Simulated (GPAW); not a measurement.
# Core-hole calculation of the P K edge in P on a Si site in SiOs, part 3 of 3

What would an atomic-resolution core-loss or X-ray measurement see at and around this defect? System: P on a Si site in SiOs.

GPAW 26.7.0; X-ray absorption from dipole matrix elements to empty bands, plane-wave PAW PBE.

So far. Step 5 (Spectrum with XCH, P atom 10): Main maxima below 24 eV (height): 0.6 eV (3.25), 4.5 eV (1.96) and 9.6 eV (0.92). A K edge sees empty p states on the absorber. Step 5 (Spectrum with XCH, P atom 10): The total-energy difference is 2141.04 eV. The functional leaves an error of a few eV in such absolute values.

### 7. Spectrum with XCH, Si atom 11

The holes are 6.6 Å apart. The excited electron is kept in the cell, where it fills the lowest empty states and screens the hole. After the field has converged, empty bands are computed with the density fixed and the dipole matrix elements are summed.

The absorber has 8 Os at 2.53 to 2.56 Å, 5 Si at 2.92 to 2.95 Å and 1 P at 2.95 Å (cube and octahedron, as in bcc; 3.0 Å from the defect atom).

xas.py reads:

```python
import numpy as np
from ase import Atoms
from ase.parallel import parprint, paropen
from gpaw import GPAW, PW, FermiDirac, Mixer, MixerDif, setup_paths
from gpaw.test import gen
setup_paths.insert(0, '.')
gen('Si', name='fch1s', xcname='PBE', corehole=(1, 0, 1), write_xml=True)
from gpaw.mpi import world
world.barrier()

atoms = Atoms('Os9PSi8',
    cell=[[2.937789, 0, 5.875578],
     [-5.875578, 2.937789, 0],
     [0, -5.875578, 2.937789]],
    scaled_positions=[[0.0006074, 0.0003582, 0.9995857],
     [0.4448023, 0.2218076, 0.1105034],
     [0.3329749, 0.6670811, 0.3339406],
     [0.222142, 0.1111905, 0.5554761],
     [0.8888893, 0.444444, 0.2222219],
     [0.1115249, 0.5561633, 0.7781364],
     [0.7771707, 0.8885311, 0.4448584],
     [0.6662524, 0.3327258, 0.6663085],
     [0.5556359, 0.7776983, 0.8889692],
     [0.3888887, 0.9444445, 0.7222222],
     [0.8359755, 0.1685919, 0.8338112],
     [0.7221143, 0.6112191, 0.0554478],
     [0.6130365, 0.0560334, 0.2751357],
     [0.2773, 0.391531, 0.9463697],
     [0.5004778, 0.4973578, 0.4980747],
     [0.1647413, 0.8328556, 0.1693088],
     [0.0556635, 0.27767, 0.3889967],
     [0.9418022, 0.7202968, 0.6106334]],
    magmoms=[0.0, 0.0, 0.0, 0.0, 0.0, 0.0, 0.0, 0.0, 0.0, 0.5, 0.0, 0.0, 0.0, 0.0, 0.0, 0.0, 0.0, 0.0],
    pbc=True)
atoms.calc = calc = GPAW(legacy_gpaw=True, mode=PW(400, force_complex_dtype=True), xc='PBE', setups={10: 'fch1s'},
    kpts={'size': (3, 3, 3), 'gamma': True}, occupations=FermiDirac(0.1),
    charge=-1, mixer=MixerDif(0.05, 8, 50), maxiter=150,
    convergence={'density': 0.0001, 'eigenstates': 1e-6}, txt='scf.txt')
energy = atoms.get_potential_energy() + calc.get_reference_energy()
ef = calc.get_fermi_level()
out = dict(energy=energy, fermi=ef, forces=atoms.get_forces().tolist(), magmoms=atoms.get_magnetic_moments().tolist())
parprint(f'all-electron energy {energy:.4f} eV, Fermi level {ef:.4f} eV')
ev = np.array([[calc.get_eigenvalues(k, s) for k in range(len(calc.get_ibz_k_points()))] for s in range(calc.get_number_of_spins())])
out['homo'], out['lumo'], out['counts'] = ev[ev < ef].max(), ev[ev > ef].min(), sorted(set((ev < ef).sum((0, 2)).tolist()))
out['filled'] = (ev[:, 0] < ef).sum(1).tolist()

from ase.units import Ha
from gpaw.xas import dipole_matrix_elements
nb = int(calc.get_number_of_electrons() / 2) + 153
top, nb = nb, nb + 8 + nb // 12
nscf = calc.fixed_density(kpts={'size': (4, 4, 4), 'gamma': True}, nbands=nb,
    convergence={'bands': top, 'eigenstates': 5e-3}, maxiter=60, txt='nscf.txt')
cell = atoms.cell.array
ops = [cell.T @ U.T @ np.linalg.inv(cell.T) for U in nscf.wfs.kd.symmetry.op_scc]
E = np.arange(-6, 28, 0.1)
fwhm = np.interp(E, [4, 25], [0.9, 3.5])
Y, X, zero, highest = 0, 0, 1e9, 1e9
for spin in range(nscf.get_number_of_spins()):
    wfs = nscf.wfs
    mine = wfs.bd.get_slice()  # this rank's bands
    A = dipole_matrix_elements(wfs.setups[10])
    eps = np.zeros((wfs.kd.nibzkpts, nb))
    d = np.zeros((3, A.shape[1], wfs.kd.nibzkpts, nb), complex)
    for kpt in wfs.kpt_u:
        if kpt.s == spin and 10 in kpt.P_ani:
            eps[kpt.k, mine] = kpt.eps_n * Ha
            d[:, :, kpt.k, mine] = (kpt.weight * wfs.nspins / 2) ** 0.5 * np.inner(A, kpt.P_ani[10])
    world.sum(eps)
    world.sum(d)
    T = np.einsum('amkn,bmkn->abkn', d, d.conj()).real
    T = sum(np.einsum('ai,ijkn,bj->abkn', R, T, R) for R in ops) / len(ops)
    empty = eps > ef
    zero, highest = min(zero, eps[empty].min()), min(highest, eps[:, top - 1].min())
    lines = [(eps, T, empty)] if spin == 0 else lines + [(eps, T, empty)]
for eps, T, empty in lines:
    f = np.einsum('aakn->akn', T).reshape(3, -1)
    x = eps.ravel() - zero
    w = np.interp(x, E, fwhm) / 2.35482
    g = np.exp(-0.5 * ((E[:, None] - x) / w) ** 2) / (w * (2 * np.pi) ** 0.5)
    Y = Y + (f * empty.ravel()) @ g.T
    X = X + (f * ~empty.ravel()) @ g.T
out.update(E=E.round(2).tolist(), xas=Y.tolist(), xes=X.tolist(), zero=zero, valid=highest - zero, nk=len(eps), nb=nb)
for i in range(0, len(E), 10):
    parprint(f'{E[i]:7.2f}', *(f'{v:10.3e}' for v in Y[:, i]))
import json
with paropen('out.json', 'w') as f:
    json.dump(out, f)
```

On the command line:

```console
OMP_NUM_THREADS=1 mpirun -n 4 gpaw python xas.py
```

Numbers of over 12 decimals in the logs are rounded to 6 here.

Output:

```text
Input parameters:
  charge: -1
  convergence: {density: 0.0001,
                eigenstates: 1e-06}
  kpts: {gamma: True,
         size: (3, 3, 3)}
  maxiter: 150
  mixer: {backend: pulay,
          beta: 0.05,
          method: difference,
          nmaxold: 8,
          weight: 50}
  mode: {ecut: 400.0,
         force_complex_dtype: True,
         name: pw}
  occupations: {fixmagmom: False,
[...]
3s:      -0.832019    -0.832268
3p:      -0.528006    -0.528057
*d:                   -0.145245
*f:                   -0.019937
-------------------------------
all-electron energy -4291025.4900 eV, Fermi level 14.8265 eV
  -6.00  5.145e-61  1.260e-60  7.178e-61
  -5.00  1.275e-44  3.224e-44  1.807e-44
  -4.00  3.460e-31  8.992e-31  4.981e-31
  -3.00  1.056e-20  2.782e-20  1.542e-20
[...]
26.00  1.211e-05  1.156e-05  1.187e-05
  27.00  1.139e-05  1.094e-05  1.065e-05
[key lines of the parts left out:]
Converged after 20 iterations.
Dipole moment: (-1.642049, 0.711646, -0.009480) |e|*Ang
Free energy:   -177.676636
Fermi level: 14.82648
```

Elapsed: 5 min, on 4 MPI ranks of Intel Xeon 6975P-C (Granite Rapids), shared host; peak memory 1.1 GiB; 20 min of CPU time.

The Si K spectrum, Si atom 11, excited-electron core hole (neutral cell) (energy from the lowest empty level; intensity scaled to a mean of 1 over the first 20 eV):

| E (eV) | isotropic | ε ∥ x | ε ∥ y | ε ∥ z |
| --- | --- | --- | --- | --- |
| -2.0 | 0.00 | 0.00 | 0.00 | 0.00 |
| -1.5 | 0.00 | 0.00 | 0.00 | 0.00 |
| -1.0 | 0.00 | 0.00 | 0.00 | 0.00 |
| -0.5 | 0.08 | 0.06 | 0.10 | 0.08 |
| 0.0 | 0.54 | 0.48 | 0.59 | 0.55 |
| 0.5 | 1.39 | 1.40 | 1.40 | 1.36 |
| 1.0 | 1.69 | 1.77 | 1.67 | 1.64 |
| 1.5 | 1.38 | 1.36 | 1.36 | 1.41 |
| 2.0 | 1.21 | 1.14 | 1.19 | 1.31 |
| 2.5 | 1.30 | 1.31 | 1.34 | 1.26 |
| 3.0 | 1.38 | 1.40 | 1.36 | 1.38 |
| 3.5 | 1.54 | 1.50 | 1.56 | 1.57 |
| 4.0 | 1.73 | 1.82 | 1.79 | 1.59 |
| 4.5 | 2.01 | 2.09 | 2.11 | 1.83 |
| 5.0 | 2.06 | 2.11 | 2.24 | 1.83 |
| 5.5 | 2.02 | 2.16 | 2.10 | 1.79 |
| 6.0 | 1.83 | 1.96 | 1.80 | 1.74 |
| 6.5 | 1.31 | 1.30 | 1.25 | 1.38 |
| 7.0 | 0.81 | 0.76 | 0.75 | 0.92 |
| 7.5 | 0.60 | 0.57 | 0.55 | 0.68 |
| 8.0 | 0.62 | 0.59 | 0.60 | 0.67 |
| 8.5 | 0.75 | 0.71 | 0.75 | 0.80 |
| 9.0 | 0.91 | 0.85 | 0.92 | 0.95 |
| 9.5 | 1.02 | 0.97 | 1.04 | 1.06 |
| 10.0 | 1.04 | 0.99 | 1.05 | 1.06 |
| 10.5 | 0.96 | 0.94 | 0.97 | 0.98 |
| 11.0 | 0.89 | 0.90 | 0.89 | 0.90 |
| 11.5 | 0.88 | 0.90 | 0.86 | 0.87 |
| 12.0 | 0.89 | 0.91 | 0.87 | 0.89 |
| 12.5 | 0.90 | 0.90 | 0.88 | 0.90 |
| 13.0 | 0.88 | 0.87 | 0.87 | 0.89 |
| 13.5 | 0.85 | 0.84 | 0.84 | 0.86 |
| 14.0 | 0.80 | 0.79 | 0.80 | 0.81 |
| 14.5 | 0.74 | 0.74 | 0.74 | 0.75 |
| 15.0 | 0.69 | 0.69 | 0.69 | 0.70 |
| 15.5 | 0.65 | 0.65 | 0.66 | 0.65 |
| 16.0 | 0.62 | 0.62 | 0.63 | 0.62 |
| 16.5 | 0.59 | 0.59 | 0.59 | 0.58 |
| 17.0 | 0.54 | 0.55 | 0.54 | 0.52 |
| 17.5 | 0.48 | 0.49 | 0.48 | 0.46 |
| 18.0 | 0.42 | 0.44 | 0.42 | 0.41 |
| 18.5 | 0.37 | 0.38 | 0.37 | 0.36 |
| 19.0 | 0.33 | 0.34 | 0.33 | 0.33 |
| 19.5 | 0.31 | 0.32 | 0.30 | 0.31 |
| 20.0 | 0.30 | 0.30 | 0.29 | 0.31 |
| 20.5 | 0.31 | 0.31 | 0.31 | 0.32 |
| 21.0 | 0.35 | 0.34 | 0.34 | 0.36 |
| 21.5 | 0.41 | 0.39 | 0.40 | 0.42 |
| 22.0 | 0.48 | 0.46 | 0.48 | 0.51 |
| 22.5 | 0.58 | 0.55 | 0.58 | 0.61 |
| 23.0 | 0.69 | 0.66 | 0.69 | 0.74 |
| 23.5 | 0.82 | 0.78 | 0.80 | 0.87 |
| 24.0 | 0.93 | 0.90 | 0.91 | 0.99 |
| 24.5 | 1.03 | 1.01 | 1.00 | 1.08 |
| 25.0 | 1.09 | 1.08 | 1.06 | 1.13 |
| 25.5 | 1.12 | 1.13 | 1.08 | 1.14 |
| 26.0 | 1.11 | 1.13 | 1.08 | 1.11 |
| 26.5 | 1.07 | 1.11 | 1.06 | 1.06 |
| 27.0 | 1.03 | 1.06 | 1.02 | 1.00 |
| 27.5 | 0.98 | 1.01 | 0.99 | 0.94 |

Main maxima below 24 eV (height): 0.9 eV (1.70), 4.8 eV (2.07) and 9.8 eV (1.04). 

The total-energy difference is 1837.36 eV. The tabulated edge of the element is 1839 eV. The functional leaves an error of a few eV in such absolute values.

### 8. Spectrum with XCH, Si atom 17

The holes are 6.6 Å apart. The excited electron is kept in the cell, where it fills the lowest empty states and screens the hole. After the field has converged, empty bands are computed with the density fixed and the dipole matrix elements are summed.

The absorber has 8 Os at 2.54 Å and 6 Si at 2.93 Å (cube and octahedron, as in bcc; 4.2 Å from the defect atom).

Changes to xas.py since step 7:

```diff
@@ -34,3 +34,3 @@
     pbc=True)
-atoms.calc = calc = GPAW(legacy_gpaw=True, mode=PW(400, force_complex_dtype=True), xc='PBE', setups={10: 'fch1s'},
+atoms.calc = calc = GPAW(legacy_gpaw=True, mode=PW(400, force_complex_dtype=True), xc='PBE', setups={16: 'fch1s'},
     kpts={'size': (3, 3, 3), 'gamma': True}, occupations=FermiDirac(0.1),
@@ -60,3 +60,3 @@
     mine = wfs.bd.get_slice()  # this rank's bands
-    A = dipole_matrix_elements(wfs.setups[10])
+    A = dipole_matrix_elements(wfs.setups[16])
     eps = np.zeros((wfs.kd.nibzkpts, nb))
@@ -64,5 +64,5 @@
     for kpt in wfs.kpt_u:
-        if kpt.s == spin and 10 in kpt.P_ani:
+        if kpt.s == spin and 16 in kpt.P_ani:
             eps[kpt.k, mine] = kpt.eps_n * Ha
-            d[:, :, kpt.k, mine] = (kpt.weight * wfs.nspins / 2) ** 0.5 * np.inner(A, kpt.P_ani[10])
+            d[:, :, kpt.k, mine] = (kpt.weight * wfs.nspins / 2) ** 0.5 * np.inner(A, kpt.P_ani[16])
     world.sum(eps)
```

Output:

```text
Input parameters:
  charge: -1
  convergence: {density: 0.0001,
                eigenstates: 1e-06}
  kpts: {gamma: True,
         size: (3, 3, 3)}
  maxiter: 150
  mixer: {backend: pulay,
          beta: 0.05,
          method: difference,
          nmaxold: 8,
          weight: 50}
  mode: {ecut: 400.0,
         force_complex_dtype: True,
         name: pw}
  occupations: {fixmagmom: False,
[...]
3s:      -0.832019    -0.832268
3p:      -0.528006    -0.528057
*d:                   -0.145245
*f:                   -0.019937
-------------------------------
all-electron energy -4291025.4198 eV, Fermi level 14.8315 eV
  -6.00  1.922e-61  1.922e-61  1.922e-61
  -5.00  5.663e-45  5.663e-45  5.663e-45
  -4.00  1.884e-31  1.884e-31  1.884e-31
  -3.00  7.124e-21  7.123e-21  7.123e-21
[...]
26.00  1.207e-05  1.207e-05  1.207e-05
  27.00  1.126e-05  1.126e-05  1.126e-05
[key lines of the parts left out:]
Converged after 21 iterations.
Dipole moment: (-2.095738, 0.682696, -1.009679) |e|*Ang
Free energy:   -177.605514
Fermi level: 14.83154
```

Wall time 5.1 min (4 MPI ranks); peak memory 1.1 GiB.

The Si K spectrum, Si atom 17, excited-electron core hole (neutral cell) (energy from the lowest empty level; intensity scaled to a mean of 1 over the first 20 eV):

| E (eV) | intensity |
| --- | --- |
| -2.0 | 0.00 |
| -1.5 | 0.00 |
| -1.0 | 0.00 |
| -0.5 | 0.06 |
| 0.0 | 0.52 |
| 0.5 | 1.50 |
| 1.0 | 1.75 |
| 1.5 | 1.28 |
| 2.0 | 1.09 |
| 2.5 | 1.23 |
| 3.0 | 1.34 |
| 3.5 | 1.63 |
| 4.0 | 1.87 |
| 4.5 | 2.04 |
| 5.0 | 2.13 |
| 5.5 | 2.14 |
| 6.0 | 1.93 |
| 6.5 | 1.33 |
| 7.0 | 0.78 |
| 7.5 | 0.57 |
| 8.0 | 0.60 |
| 8.5 | 0.72 |
| 9.0 | 0.88 |
| 9.5 | 0.99 |
| 10.0 | 0.99 |
| 10.5 | 0.92 |
| 11.0 | 0.87 |
| 11.5 | 0.86 |
| 12.0 | 0.87 |
| 12.5 | 0.87 |
| 13.0 | 0.87 |
| 13.5 | 0.84 |
| 14.0 | 0.79 |
| 14.5 | 0.74 |
| 15.0 | 0.68 |
| 15.5 | 0.64 |
| 16.0 | 0.61 |
| 16.5 | 0.58 |
| 17.0 | 0.53 |
| 17.5 | 0.48 |
| 18.0 | 0.42 |
| 18.5 | 0.38 |
| 19.0 | 0.34 |
| 19.5 | 0.31 |
| 20.0 | 0.30 |
| 20.5 | 0.31 |
| 21.0 | 0.34 |
| 21.5 | 0.40 |
| 22.0 | 0.47 |
| 22.5 | 0.56 |
| 23.0 | 0.68 |
| 23.5 | 0.80 |
| 24.0 | 0.92 |
| 24.5 | 1.02 |
| 25.0 | 1.10 |
| 25.5 | 1.13 |
| 26.0 | 1.12 |
| 26.5 | 1.09 |
| 27.0 | 1.05 |
| 27.5 | 1.00 |

Main maxima below 24 eV (height): 0.9 eV (1.80), 5.3 eV (2.15) and 9.7 eV (1.00). 

The total-energy difference is 1837.43 eV.

### 9. Site by site

| atom | surroundings | onset shift (eV) | energy of the highest intensity below 16 eV |
| --- | --- | --- | --- |
| 11 | 8 Os at 2.53 to 2.56 Å, 5 Si at 2.92 to 2.95 Å and 1 P at 2.95 Å (cube and octahedron, as in bcc; 3.0 Å from the defect atom) | +0.00 | 4.8 |
| 17 | 8 Os at 2.54 Å and 6 Si at 2.93 Å (cube and octahedron, as in bcc; 4.2 Å from the defect atom) | +0.07 | 5.3 |

On one energy scale, from the first site's zero:

| E (eV) | atom 11 | atom 17 |
| --- | --- | --- |
| -2.0 | 0.00 | 0.00 |
| -1.0 | 0.00 | 0.00 |
| 0.0 | 0.54 | 0.42 |
| 1.0 | 1.69 | 1.78 |
| 2.0 | 1.21 | 1.09 |
| 3.0 | 1.38 | 1.32 |
| 4.0 | 1.73 | 1.84 |
| 5.0 | 2.06 | 2.13 |
| 6.0 | 1.83 | 1.98 |
| 7.0 | 0.81 | 0.84 |
| 8.0 | 0.62 | 0.58 |
| 9.0 | 0.91 | 0.86 |
| 10.0 | 1.04 | 1.00 |
| 11.0 | 0.89 | 0.87 |
| 12.0 | 0.89 | 0.86 |
| 13.0 | 0.88 | 0.87 |
| 14.0 | 0.80 | 0.80 |
| 15.0 | 0.69 | 0.69 |
| 16.0 | 0.62 | 0.62 |
| 17.0 | 0.54 | 0.54 |
| 18.0 | 0.42 | 0.43 |
| 19.0 | 0.33 | 0.34 |
| 20.0 | 0.30 | 0.30 |
| 21.0 | 0.35 | 0.34 |
| 22.0 | 0.48 | 0.46 |
| 23.0 | 0.69 | 0.66 |
| 24.0 | 0.93 | 0.91 |
| 25.0 | 1.09 | 1.09 |
| 26.0 | 1.11 | 1.13 |
| 27.0 | 1.03 | 1.06 |

### 10. What came out

- absorber and edge: P K, atom 10 of the ground-state input (counted from 1)
- surroundings: 8 Os at 2.54 Å and 6 Si at 2.95 Å (cube and octahedron, as in bcc; the defect atom itself)
- highest intensity below 16 eV: 0.6 eV above the zero, height 3.25
- photon energy of the zero (spin-polarised hole, raw): 2141.0 eV (uncertain by a few eV)

In words: The P K edge of atom 10, with 8 Os at 2.54 Å and 6 Si at 2.95 Å (cube and octahedron, as in bcc; the defect atom itself), has its highest intensity of the first 16 eV at 0.6 eV above the zero, near 2142 eV in photon energy (uncertain by a few eV), 3.2 times the mean level of the first 20 eV (Gaussian full width 0.9 eV up to 4 eV, rising linearly to 3.5 eV at 25 eV). The Si K spectra of the 2 sites differ in shape by up to 5 % r.m.s. after the best shift, and their zeros spread over 0.07 eV. The hole lies in one spin channel, while the script sums the empty states of both and takes the lower zero; where the two channels are split, this blurs and shifts the curve. The starting moments shrank to 0.00 μB or less, so this is hardly a magnetic state. In so small a cell the defects form an ordered array, and no site is far from one. The mesh is coarse (0.27 Å⁻¹ between points), so small maxima may be mesh ripples. Lifetime broadening is put in by hand, and intensities beyond about 20 eV depend on it and on the partial waves.

[Banner, clock and machine lines of the logs are left out without a mark of their own.]

[Logs are printed without paths, hosts, clocks, repeated set-up lines and the standing remarks that a program may print on its own settings, such as how far it seeks lower states.]

[Hosts, paths, dates, database ids (printed as entryN), source tags and the programs' standing remarks are cut or masked in the printed files.]

[Lists of maxima count a maximum above −3 eV only where it reaches 4 % of the highest in the window and stands out from its surroundings by 2 % of it (1.5 % where it reaches 55 %); shoulders and weaker maxima are passed over, and of the rest the first, up to two pre-edge ones and the few strongest are named.]
